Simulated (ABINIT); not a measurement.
# A GW run on MoSe2 (P6_3/mmc) in ABINIT, with inputs changed

A base run on MoSe2 (P6_3/mmc), then changed inputs.

Calculated with ABINIT 10.8.3; PBE and many-body steps on it, plane waves.

Most raw output is cut from this account.

The database entry behind the starting cell has ideal inner coordinates that were not refined, so it need not match the best structure at ambient conditions.

### Step 1. The structure

The structure is hexagonal, space group P6_3/mmc (No. 194). The conventional cell has a = 3.288 Å, b = 3.288 Å, c = 12.900 Å, α = 90.00°, β = 90.00°, γ = 120.00°. Nearest to Mo lie 6 Se at 2.49 Å. Se has 3 Mo at 2.49 Å nearest. Farther neighbours and most contacts between anions are not listed.

The cell and positions come from the Crystallography Open Database and are kept as given unless a step says otherwise.

### Step 2. Screening, 3×3×1 mesh, 213 bands, screening to 152.4 eV

This step: ABINIT 10.8.3; RPA screening on PBE, plane waves, norm-conserving pseudopotentials.

The RPA dielectric matrix is built and inverted for each q.

File run.abi:

```
acell 3*1.0 Angstrom
rprim 
  3.287999999975 0.000000000006 0.000000000000
  -1.643999999993 2.847491527619 0.000000000000
  0.000000000000 0.000000000000 12.900000000000
ntypat 2
znucl 42 34
natom 6
typat 1 1 2 2 2 2
xred 
  0.333333333333 0.666666666667 0.250000000000
  0.666666666667 0.333333333333 0.750000000000
  0.333333333333 0.666666666667 0.625000000000
  0.666666666667 0.333333333333 0.125000000000
  0.333333333333 0.666666666667 0.875000000000
  0.666666666667 0.333333333333 0.375000000000
pp_dirpath "pseudos"
pseudos "Mo.upf, Se.upf"
ecut 39
ngkpt 3 3 1
nshiftk 1
shiftk 0 0 0
kptopt 1
chksymbreak 0
istwfk *1
occopt 1
irdwfk 1
optdriver 3
nband 213
ecuteps 5.6
inclvkb 2
awtr 1
symchi 1
indata_prefix "in"
outdata_prefix "out"
tmpdata_prefix "tmp"
```

Command:

```bash
$ OMP_NUM_THREADS=1 mpirun -n 8 abinit run.abi > log
```

Elapsed: 42 s, on 8 MPI ranks of Arm Neoverse V2, shared host; peak memory 2.7 GiB.

Numbers from this step:

```yaml
eps_infinity_with_local_fields_on_this_mesh_along_the_program_s_q_direction: 18.58
the_same_without_local_fields: 21.02
plasma_frequency: 32.41 eV
plane_waves_in_the_screening_matrix: 523
```

Local fields lower ε∞ by 12 %. On a Γ-centred mesh this coarse the value itself is usually too large, while a short band sum pulls it down.

### Step 3. Base

The self-energy is evaluated for the states that the input lists, and the levels follow from it, in one-shot runs by the linearised quasiparticle equation.

This step: G0W0 on PBE, plane waves, norm-conserving pseudopotentials.

run.abi: that of step 2 with these lines changed.

```diff
@@ -27,8 +27,17 @@
 irdwfk 1
-optdriver 3
+optdriver 4
 nband 213
+gwcalctyp 0
+ecutsigx 39
+symsigma 1
+nkptgw 2
+kptgw 
+  0.0000000000 0.0000000000 0.0000000000
+  0.3333333333 0.3333333333 0.0000000000
+bdgw 
+  45 48
+  45 48
 ecuteps 5.6
-inclvkb 2
-awtr 1
-symchi 1
+irdscr 1
+ppmodel 1
 indata_prefix "in"
```

Wall time 13 s (8 MPI ranks); peak memory 2 GiB.

This step gave:

```
G0W0 gap on the points computed              : 1.634 eV
starting gap on the mesh                     : 0.8833 eV
k of the valence top                         : 0, 0, 0
k of the conduction bottom                   : 0.3333, 0.3333, 0
Z at the valence top                         : 0.782
Z at the conduction bottom                   : 0.775
least direct G0W0 gap on the computed points : 2.042 eV
```

The gap on the mesh goes from 0.88 eV to 1.63 eV, a correction of +0.75 eV.

### Step 4. Coulomb singularity

run.abi: that of step 3 with these lines changed.

```diff
@@ -42,2 +42,3 @@
 ppmodel 1
+gw_icutcoul 3
 indata_prefix "in"
```

It took 13 s on 8 MPI ranks; peak memory 2 GiB; 1.7 min of CPU time.

Numbers from this step:

* G0W0 gap on the points computed: 1.615 eV
* starting gap on the mesh: 0.8833 eV
* k of the valence top: 0, 0, 0
* k of the conduction bottom: 0.3333, 0.3333, 0
* Z at the valence top: 0.789
* Z at the conduction bottom: 0.783
* least direct G0W0 gap on the computed points: 2.023 eV

Against G0W0 in ABINIT (3×3×1 mesh, 213 bands, screening to 152.4 eV, Godby-Needs plasmon pole), the gap moves by −0.019 eV.

### Step 5. The runs together

Times are wall times on 8 MPI ranks of Arm Neoverse V2, shared host, good to a factor of about two. A run's time includes the screening step that it read.

```tsv
run	mesh	bands	screening cutoff (eV)	DFT gap (eV)	gap on the mesh (eV)	direct (eV)	ε∞ used	time
base	3×3×1	213	152.4	0.883	1.634	2.042	18.58	55 s
Coulomb singularity	3×3×1	213	152.4	0.883	1.615	2.023	18.58	55 s
```

### Step 6. Summary of results

| Item | Value |
| --- | --- |
| base | 1.634 eV |
| Coulomb singularity | 1.615 eV |
| known limits | not at the basis limit; exchange with frozen shells missing; no spin-orbit coupling; coarse k mesh |

In words: Coulomb singularity: −0.019 eV against base (keys changed: gw_icutcoul). Bands and cutoff are finite, so the gap is not at the basis limit. The miss can reach some tenths of an eV and take either sign; the mesh is an error of its own. In the G0W0 runs levels were corrected at 2 k points alone, so a gap called «on the mesh» is the least over those, and an edge elsewhere would be missed. The 3×3×1 mesh is coarse for this cell, which bears on the long-range parts of exchange and screening. The norm-conserving file of at least one element keeps a d shell over frozen s and p shells of the same row. Exchange with those shells is missing from the self-energy, an error of 0.3 to 0.9 eV in cases checked, whose sign depends on which edge lies on those atoms. The many-body steps are scalar-relativistic: spin-orbit coupling is not in them.

[Paths, hosts, dates, memory and timing lines, banners, echoed tables and standing remarks are left out of the program output.]

[Logs are printed without paths, hosts, clocks, repeated set-up lines and the standing remarks that a program may print on its own settings, such as how far it seeks lower states.]

[Runs of the session that timed out or met a known fault of the program may be left out.]

[Hosts, paths, dates, database ids (printed as entryN), source tags and the programs' standing remarks are cut or masked in the printed files.]

[G0W0 gaps are taken among the corrected bands and points alone; a level outside them can change the order at an edge.]

[Where the unnamed code stands beside ABINIT at settings called matched, ABINIT's density can come from a denser mesh and the files from another edition; pairs whose starting gaps differed by over 0.03 eV were left out, so agreement reads better than it is.]
